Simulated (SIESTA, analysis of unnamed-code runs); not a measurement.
## Levels of V_O in MgO (Fm-3m), rung by rung (SIESTA)

We place the charge-transition levels of V_O in MgO (Fm-3m) with atom-centred orbitals, then repeat the energies at other levels of method to see what holds. Model: a cell of 64 host atoms with 1 O taken out.

Calculated with SIESTA 5.4.2; SIESTA numerical-orbital DFT, PBE, DZP basis, PseudoDojo 0.4.1 potentials converted to PSML; charged supercells in a uniform background, point-charge correction with alignment at far sites.

The experiments to compare with:

For MgO, rocksalt (bulk crystal), “Electronic structure of alkaline earth and post-transition metal oxides” (2009, arxiv:0908.1581) quotes earlier work: band gap (literature experimental gap) 7.83 eV [Literature value based on experiment; other listed experimental values range from 7.7 to …].

## Step 1: Set-up

The cell holds 63 atoms: 32 Mg and 31 O. Cell: a = 8.500 Å, b = 8.500 Å, c = 8.500 Å, α = 90.0°, β = 90.0°, γ = 90.0°. It derives from MgO (space group Fm-3m). Nearest the centre at fractional (0.000, 0.000, 0.250): Mg1 at 2.12 Å, Mg2 at 2.12 Å, Mg3 at 2.12 Å, Mg8 at 2.12 Å, Mg17 at 2.12 Å, Mg34 at 2.12 Å, O7 at 3.01 Å, O6 at 3.01 Å.

Structure file:

```xyz
63
Lattice="8.5000 0.0000 0.0000 0.0000 8.5000 0.0000 0.0000 0.0000 8.5000" Properties=species:S:1:pos:R:3 pbc="T T T"
Mg    0.0000    0.0000    0.0000
Mg    0.0000    2.1250    2.1250
Mg    2.1250    0.0000    2.1250
Mg    2.1250    2.1250    0.0000
O     0.0000    2.1250    0.0000
O     2.1250    0.0000    0.0000
O     2.1250    2.1250    2.1250
Mg    0.0000    0.0000    4.2500
Mg    0.0000    2.1250    6.3750
Mg    2.1250    0.0000    6.3750
Mg    2.1250    2.1250    4.2500
O     0.0000    0.0000    6.3750
O     0.0000    2.1250    4.2500
O     2.1250    0.0000    4.2500
O     2.1250    2.1250    6.3750
Mg    0.0000    4.2500    0.0000
Mg    0.0000    6.3750    2.1250
Mg    2.1250    4.2500    2.1250
Mg    2.1250    6.3750    0.0000
O     0.0000    4.2500    2.1250
O     0.0000    6.3750    0.0000
O     2.1250    4.2500    0.0000
O     2.1250    6.3750    2.1250
Mg    0.0000    4.2500    4.2500
Mg    0.0000    6.3750    6.3750
Mg    2.1250    4.2500    6.3750
Mg    2.1250    6.3750    4.2500
O     0.0000    4.2500    6.3750
O     0.0000    6.3750    4.2500
O     2.1250    4.2500    4.2500
O     2.1250    6.3750    6.3750
Mg    4.2500    0.0000    0.0000
Mg    4.2500    2.1250    2.1250
Mg    6.3750    0.0000    2.1250
Mg    6.3750    2.1250    0.0000
O     4.2500    0.0000    2.1250
O     4.2500    2.1250    0.0000
O     6.3750    0.0000    0.0000
O     6.3750    2.1250    2.1250
Mg    4.2500    0.0000    4.2500
Mg    4.2500    2.1250    6.3750
Mg    6.3750    0.0000    6.3750
Mg    6.3750    2.1250    4.2500
O     4.2500    0.0000    6.3750
O     4.2500    2.1250    4.2500
O     6.3750    0.0000    4.2500
O     6.3750    2.1250    6.3750
Mg    4.2500    4.2500    0.0000
Mg    4.2500    6.3750    2.1250
Mg    6.3750    4.2500    2.1250
Mg    6.3750    6.3750    0.0000
O     4.2500    4.2500    2.1250
O     4.2500    6.3750    0.0000
O     6.3750    4.2500    0.0000
O     6.3750    6.3750    2.1250
Mg    4.2500    4.2500    4.2500
Mg    4.2500    6.3750    6.3750
Mg    6.3750    4.2500    6.3750
Mg    6.3750    6.3750    4.2500
O     4.2500    4.2500    6.3750
O     4.2500    6.3750    4.2500
O     6.3750    4.2500    4.2500
O     6.3750    6.3750    6.3750
```

Screening for the image-charge correction: ε∞ = 3.10, ε0 = 9.80, taken as given.

The cell's shortest repeat is 8.5 Å.

## Step 2: The host's atoms

The lattice is taken as given; only the atoms of the primitive cell may move.

File host.fdf:

```
SystemName                      MgO
SystemLabel                     host
NumberOfSpecies                 2
NumberOfAtoms                   2
%block ChemicalSpeciesLabel
  1   12 Mg
  2    8 O
%endblock ChemicalSpeciesLabel
LatticeConstant                 1.0 Ang
%block LatticeVectors
     0.000000000     2.125000000     2.125000000
     2.125000000     0.000000000     2.125000000
     2.125000000     2.125000000     0.000000000
%endblock LatticeVectors
AtomicCoordinatesFormat         Fractional
%block AtomicCoordinatesAndAtomicSpecies
     0.000000000     0.000000000     0.000000000  1
     0.500000000     0.500000000     0.500000000  2
%endblock AtomicCoordinatesAndAtomicSpecies
%block kgrid.MonkhorstPack
    9   0   0  0.00
    0   9   0  0.00
    0   0   9  0.00
%endblock kgrid.MonkhorstPack
XC.Functional                   GGA
XC.Authors                      PBE
PAO.BasisSize                   DZP
PAO.EnergyShift                 0.02 Ry
Mesh.Cutoff                     300 Ry
OccupationFunction              FD
ElectronicTemperature           0.01 eV
MaxSCFIterations                150
SCF.MustConverge                true
SCF.Mixer.Method                Pulay
SCF.Mixer.Weight                0.2
SCF.Mixer.History               10
SCF.DM.Tolerance                3.0e-4
SCF.H.Tolerance                 3.0e-3 eV
WriteForces                     true
Charge.Mulliken                 end
MD.TypeOfRun                    Broyden
MD.Steps                        90
MD.MaxForceTol                  0.01 eV/Ang
MD.MaxDispl                     0.15 Ang
WriteCoorStep                   true
AtomCoorFormatOut               Fractional
```

Run with:

```
> OMP_NUM_THREADS=1 siesta host.fdf > host.out
```

What it wrote:

```text
Version         : 5.4.2

                           ***********************
                           *  WELCOME TO SIESTA  *
                           ***********************

[...]
reinit: Reading from file host.fdf

reinit: -----------------------------------------------------------------------
reinit: System Name: MgO
reinit: -----------------------------------------------------------------------
reinit: System Label: host
reinit: -----------------------------------------------------------------------

initatom: Reading input for the pseudopotentials and atomic orbitals ----------
Species number:   1 Atomic number:   12 Label: Mg
Species number:   2 Atomic number:    8 Label: O

[... pseudopotential checks and orbital generation ...]

prinput: Basis input

PAO.BasisType split

%block ChemicalSpeciesLabel
    1   12 Mg                      # Species index, atomic number, species label
    2    8 O                       # Species index, atomic number, species label
%endblock ChemicalSpeciesLabel

%block PAO.Basis                 # Define Basis set
# WARNING: This information might be incomplete!
Mg                    4                    # Species label, number of l-shells
 n=2   0   1                         # n, l, Nzeta
   2.178
   1.000
 n=3   0   2                         # n, l, Nzeta
   6.484      4.932
   1.000      1.000
 n=2   1   1                         # n, l, Nzeta
   2.393
   1.000
 n=3   1   1                         # n, l, Nzeta
   6.484
   1.000
O                     2                    # Species label, number of l-shells
 n=2   0   2                         # n, l, Nzeta
   3.254      2.220
   1.000      1.000
 n=2   1   2 P   1                   # n, l, Nzeta, Polarization, NzetaPol
   3.874      2.625
   1.000      1.000
%endblock PAO.Basis

prinput: ----------------------------------------------------------------------

coor:   Atomic-coordinates input format  =     Fractional

[...]
siesta: System type = bulk

initatomlists: Number of atoms, orbitals, and projectors:      2    22    21

[... echo of the settings ...]

siesta: k-grid: Number of k-points = 365
siesta: k-points from Monkhorst-Pack grid
siesta: k-cutoff (effective) =    13.523 Ang
siesta: k-point supercell and displacements
siesta: k-grid:     9     0     0      0.000
siesta: k-grid:     0     9     0      0.000
siesta: k-grid:     0     0     9      0.000

diag: Algorithm                                     = D&C
diag: Absolute tolerance                            =  0.100E-15
diag: Orthogonalization factor                      =  0.100E-05

superc: Internal auxiliary supercell:     7 x     7 x     7  =     343
superc: Number of atoms, orbitals, and projectors:    686   7546   7203

                     ====================================
                        Begin Broyden opt. move =      0
                     ====================================

[...]
2.125000    0.000000    2.125000
        2.125000    2.125000    0.000000

outcell: Cell vector modules (Ang)   :    3.005204    3.005204    3.005204
outcell: Cell angles (23,13,12) (deg):     60.0000     60.0000     60.0000
outcell: Cell volume (Ang**3)        :     19.1914
[...]
Initializing Density Matrix...

[...]
DM filled with atomic data:

InitMesh: MESH = 30 x 30 x 30 = 27000
InitMesh: Mesh cutoff (required, used) =   300.000   413.131 Ry

[...]
iscf     Eharris(eV)        E_KS(eV)     FreeEng(eV)     dDmax    Ef(eV) dHmax(eV)
   scf:    1    -2066.325436    -2066.716740    -2066.716740  1.107489 -4.997810  5.353057
   scf:    2    -2067.591275    -2067.207602    -2067.207602  0.091064 -5.828400  3.783701
   scf:    3    -2067.410520    -2067.359937    -2067.359937  0.094892 -3.480572  1.683935
   scf:    4    -2067.377303    -2067.370130    -2067.370130  0.018940 -4.620429  0.108588
   scf:    5    -2067.370116    -2067.370309    -2067.370309  0.005724 -4.629297  0.048443
   scf:    6    -2067.370409    -2067.370382    -2067.370382  0.002810 -4.628728  0.001640
   scf:    7    -2067.370382    -2067.370382    -2067.370382  0.000006 -4.628550  0.001384

SCF Convergence by DM+H criterion
max |DM_out - DM_in|         :     0.0000063586
max |H_out - H_in|      (eV) :     0.0013837507
SCF cycle converged after 7 iterations

Using DM_out to compute the final energy and forces

siesta: E_KS(eV) =            -2067.3704

siesta: E_KS - E_eggbox =     -2067.3704

siesta: Atomic forces (eV/Ang):
     1   -0.000000   -0.000000    0.000000
     2   -0.000000   -0.000000   -0.000000
   Tot   -0.000000   -0.000000    0.000000
   Max    0.000000
   Res    0.000000    sqrt( Sum f_i^2 / 3N )
   Max    0.000000    constrained

Stress tensor Voigt[x,y,z,yz,xz,xy] (kbar):        6.25        6.25        6.25       -0.70       -0.70       -0.70
(Free)E + p*V (eV/cell)    -2067.4453
Target enthalpy (eV/cell)    -2067.3704

Broyden_optim: max_history for broyden:   5
Broyden_optim: cycle on maxit: T
Broyden_optim: initial inverse jacobian:   1.0000

Broyden_optim: No of elements:      6

outcoor: Relaxed atomic coordinates (fractional):
    0.00000000    0.00000000    0.00000000   1       1  Mg
    0.50000000    0.50000000    0.50000000   2       2  O

[...]
siesta: Final energy (eV):
siesta:  Band Struct. =    -527.107686
siesta:       Kinetic =    1231.973043
siesta:       Hartree =     568.200652
[...]
siesta:         Exch. =    -313.738318
siesta:         Corr. =     -19.053312
[...]
siesta:   Exch.-corr. =    -332.791630
siesta:  Ion-electron =   -2483.789780
siesta:       Ion-ion =   -1050.962667
[...]
siesta:         Total =   -2067.370382
siesta:         Fermi =      -4.628550

siesta: Stress tensor (static) (eV/Ang**3):
siesta:     0.003903   -0.000440   -0.000440
siesta:    -0.000440    0.003903   -0.000440
siesta:    -0.000440   -0.000440    0.003903

siesta: Cell volume =         19.191406 Ang**3

siesta: Pressure (static):
siesta:                Solid            Molecule  Units
siesta:          -0.00004251         -0.00004251  Ry/Bohr**3
siesta:          -0.00390348         -0.00390348  eV/Ang**3
siesta:          -6.25406548         -6.25406548  kBar

[...]
mulliken: Qtot =       16.000

Mulliken Atomic Populations:
Atom #   charge [q] valence [e]  Species
     1     0.475984    9.524016  Mg
     2    -0.475984    6.475984  O
 Total    -0.000000

Job completed
```

It took 10 s on 1 MPI rank of Intel Xeon at 2.80GHz (Skylake/Cascade Lake), shared host; peak memory 0.18 GiB.

The cell keeps a pressure of -0.63 GPa at this level.

## Step 3: Is the host at rest in this supercell?

The defect-free supercell is relaxed from atoms displaced by 0.05 Å at random. If the crystal tilts or distorts on its own, that energy would otherwise be counted to the defect.

File host.fdf:

```
SystemName                      MgO
SystemLabel                     host
NumberOfSpecies                 2
NumberOfAtoms                   64
%block ChemicalSpeciesLabel
  1   12 Mg
  2    8 O
%endblock ChemicalSpeciesLabel
LatticeConstant                 1.0 Ang
%block LatticeVectors
     8.500000000     0.000000000     0.000000000
     0.000000000     8.500000000     0.000000000
     0.000000000     0.000000000     8.500000000
%endblock LatticeVectors
AtomicCoordinatesFormat         Fractional
%block AtomicCoordinatesAndAtomicSpecies
    -0.004774815     0.001195223     0.003220971  1
     0.002079741     0.246324404     0.254094722  1
     0.253320528     0.003337180     0.253526953  1
     0.252523960     0.255126261    -0.001397553  1
[... 54 atom lines left out ...]
     0.751718936     0.494400000     0.749463962  1
     0.752824749     0.745834731     0.503045227  1
     0.505795557     0.500456840     0.749102843  2
     0.503686737     0.754273374     0.498342193  2
     0.754403053     0.503254472     0.502150258  2
     0.753486132     0.753263091     0.746564714  2
%endblock AtomicCoordinatesAndAtomicSpecies
%block kgrid.MonkhorstPack
    1   0   0  0.25
    0   1   0  0.25
    0   0   1  0.25
%endblock kgrid.MonkhorstPack
XC.Functional                   GGA
XC.Authors                      PBE
PAO.BasisSize                   DZP
PAO.EnergyShift                 0.02 Ry
Mesh.Cutoff                     300 Ry
OccupationFunction              FD
ElectronicTemperature           0.01 eV
MaxSCFIterations                150
SCF.MustConverge                true
SCF.Mixer.Method                Pulay
SCF.Mixer.Weight                0.2
SCF.Mixer.History               10
SCF.DM.Tolerance                3.0e-4
SCF.H.Tolerance                 3.0e-3 eV
WriteForces                     true
Charge.Mulliken                 end
MD.TypeOfRun                    Broyden
MD.Steps                        90
MD.MaxForceTol                  0.02 eV/Ang
MD.MaxDispl                     0.15 Ang
WriteCoorStep                   true
AtomCoorFormatOut               Fractional
```

Run with:

```
> OMP_NUM_THREADS=1 mpirun -n 4 siesta host.fdf > host.out
```

What it wrote:

```text
Version         : 5.4.2

                           ***********************
                           *  WELCOME TO SIESTA  *
                           ***********************

[...]
reinit: Reading from file host.fdf

reinit: -----------------------------------------------------------------------
reinit: System Name: MgO
reinit: -----------------------------------------------------------------------
reinit: System Label: host
reinit: -----------------------------------------------------------------------

initatom: Reading input for the pseudopotentials and atomic orbitals ----------
Species number:   1 Atomic number:   12 Label: Mg
Species number:   2 Atomic number:    8 Label: O

[... pseudopotential checks and orbital generation ...]

prinput: Basis input

PAO.BasisType split

%block ChemicalSpeciesLabel
    1   12 Mg                      # Species index, atomic number, species label
    2    8 O                       # Species index, atomic number, species label
%endblock ChemicalSpeciesLabel

%block PAO.Basis                 # Define Basis set
# WARNING: This information might be incomplete!
[...]
siesta:         Exch. =  -10039.755214
siesta:         Corr. =    -609.489322
[...]
siesta:   Exch.-corr. =  -10649.244536
siesta:  Ion-electron =  -79482.183497
siesta:       Ion-ion =  -33629.994311
[...]
siesta:         Total =  -66155.654463
siesta:         Fermi =      -5.641737

siesta: Stress tensor (static) (eV/Ang**3):
siesta:     0.000159    0.000881    0.000845
siesta:     0.000881    0.000117    0.000881
siesta:     0.000845    0.000881    0.000234

siesta: Cell volume =        614.125000 Ang**3

siesta: Pressure (static):
siesta:                Solid            Molecule  Units
siesta:          -0.00000185         -0.00000185  Ry/Bohr**3
siesta:          -0.00016984         -0.00016986  eV/Ang**3
siesta:          -0.27210877         -0.27214249  kBar

[...]
mulliken: Qtot =      512.000

Mulliken Atomic Populations:
Atom #   charge [q] valence [e]  Species
     1     0.476969    9.523031  Mg
     2     0.476367    9.523633  Mg
     3     0.476429    9.523571  Mg
[...]
5    -0.476451    6.476451  O
     6    -0.476500    6.476500  O
     7    -0.476669    6.476669  O
[...]
59     0.476299    9.523701  Mg
    60     0.476364    9.523636  Mg
[...]
63    -0.476447    6.476447  O
    64    -0.476482    6.476482  O
 Total    -0.000000

Job completed
```

Wall time 6.7 min (4 MPI ranks); peak memory 1 GiB.

After 9 steps the atoms stand at most 0.00 Å from their symmetric sites, so the symmetric structure holds.

## Step 4: Band edges

Levels are counted from the valence top, which comes from the unit cell, dense mesh; the energy of the host comes from the defect-free supercell at the defects' own k-points, so that the host's part of the sampling error cancels.

File host.fdf:

```
SystemName                      MgO
SystemLabel                     host
NumberOfSpecies                 2
NumberOfAtoms                   2
%block ChemicalSpeciesLabel
  1   12 Mg
  2    8 O
%endblock ChemicalSpeciesLabel
LatticeConstant                 1.0 Ang
%block LatticeVectors
     0.000000000     2.125000000     2.125000000
     2.125000000     0.000000000     2.125000000
     2.125000000     2.125000000     0.000000000
%endblock LatticeVectors
AtomicCoordinatesFormat         Fractional
%block AtomicCoordinatesAndAtomicSpecies
     0.000000000     0.000000000     0.000000000  1
     0.500000000     0.500000000     0.500000000  2
%endblock AtomicCoordinatesAndAtomicSpecies
%block kgrid.MonkhorstPack
   14   0   0  0.00
    0  14   0  0.00
    0   0  14  0.00
%endblock kgrid.MonkhorstPack
XC.Functional                   GGA
XC.Authors                      PBE
PAO.BasisSize                   DZP
PAO.EnergyShift                 0.02 Ry
Mesh.Cutoff                     300 Ry
OccupationFunction              FD
ElectronicTemperature           0.01 eV
MaxSCFIterations                150
SCF.MustConverge                true
SCF.Mixer.Method                Pulay
SCF.Mixer.Weight                0.2
SCF.Mixer.History               10
SCF.DM.Tolerance                1.0e-4
SCF.H.Tolerance                 1.0e-3 eV
WriteForces                     true
Charge.Mulliken                 end
```

Run with:

```
> OMP_NUM_THREADS=1 siesta host.fdf > host.out
```

What it wrote:

```text
Version         : 5.4.2

                           ***********************
                           *  WELCOME TO SIESTA  *
                           ***********************

[...]
reinit: Reading from file host.fdf

reinit: -----------------------------------------------------------------------
reinit: System Name: MgO
reinit: -----------------------------------------------------------------------
reinit: System Label: host
reinit: -----------------------------------------------------------------------

initatom: Reading input for the pseudopotentials and atomic orbitals ----------
Species number:   1 Atomic number:   12 Label: Mg
Species number:   2 Atomic number:    8 Label: O

[... pseudopotential checks and orbital generation ...]

prinput: Basis input

PAO.BasisType split

%block ChemicalSpeciesLabel
    1   12 Mg                      # Species index, atomic number, species label
    2    8 O                       # Species index, atomic number, species label
%endblock ChemicalSpeciesLabel

%block PAO.Basis                 # Define Basis set
# WARNING: This information might be incomplete!
[...]
(Free)E + p*V (eV/cell)    -2067.4453
Target enthalpy (eV/cell)    -2067.3704
[...]
siesta: Final energy (eV):
siesta:  Band Struct. =    -527.108408
siesta:       Kinetic =    1231.971987
siesta:       Hartree =     568.199868
siesta:         Exch. =    -313.738192
siesta:         Corr. =     -19.053305
siesta:   Exch.-corr. =    -332.791497
siesta:  Ion-electron =   -2483.788051
siesta:       Ion-ion =   -1050.962667
siesta:         Total =   -2067.370359
siesta:         Fermi =      -4.627811
[...]
siesta: Stress tensor (static) (eV/Ang**3):
siesta:     0.003905   -0.000440   -0.000440
siesta:    -0.000440    0.003905   -0.000440
siesta:    -0.000440   -0.000440    0.003905
[...]
siesta: Cell volume =         19.191406 Ang**3
[...]
siesta: Pressure (static):
siesta:                Solid            Molecule  Units
siesta:          -0.00004253         -0.00004253  Ry/Bohr**3
siesta:          -0.00390481         -0.00390481  eV/Ang**3
siesta:          -6.25618783         -6.25618783  kBar
[...]
mulliken: Qtot =       16.000

Mulliken Atomic Populations:
Atom #   charge [q] valence [e]  Species
     1     0.476014    9.523986  Mg
     2    -0.476014    6.476014  O
 Total    -0.000000

Job completed
```

The job ended after 37 s (1 MPI rank; peak memory 0.18 GiB).

The gap at this level is 4.27 eV.

Test of the sampling: at one point at (¼, ¼, ¼) the host's energy lies 3 meV an atom above its value on the primitive cell's dense mesh, close enough for the relaxations.

(Part 1 of 3 ends here.)

[Logs are printed without paths, hosts, clocks, repeated set-up lines and the standing remarks that a program may print on its own settings, such as how far it seeks lower states.]

[Hosts, paths, dates, database ids (printed as entryN), source tags and the programs' standing remarks are cut or masked in the printed files.]

[For some hosts the program warned that the k-mesh of the response run may be too coarse for force constants and the static dielectric constant; such warnings are not shown here.]

[Charge tables in the logs are Mulliken or Hirshfeld populations, whose sizes and signs can differ; where basis functions stand at a vacancy, SIESTA counts their charge against the missing atom's valence.]

[In relaxation paths of CP2K, step 0 can be the structure after the first move, since the trajectory file begins there, and the last row can be the final structure solved once more.]
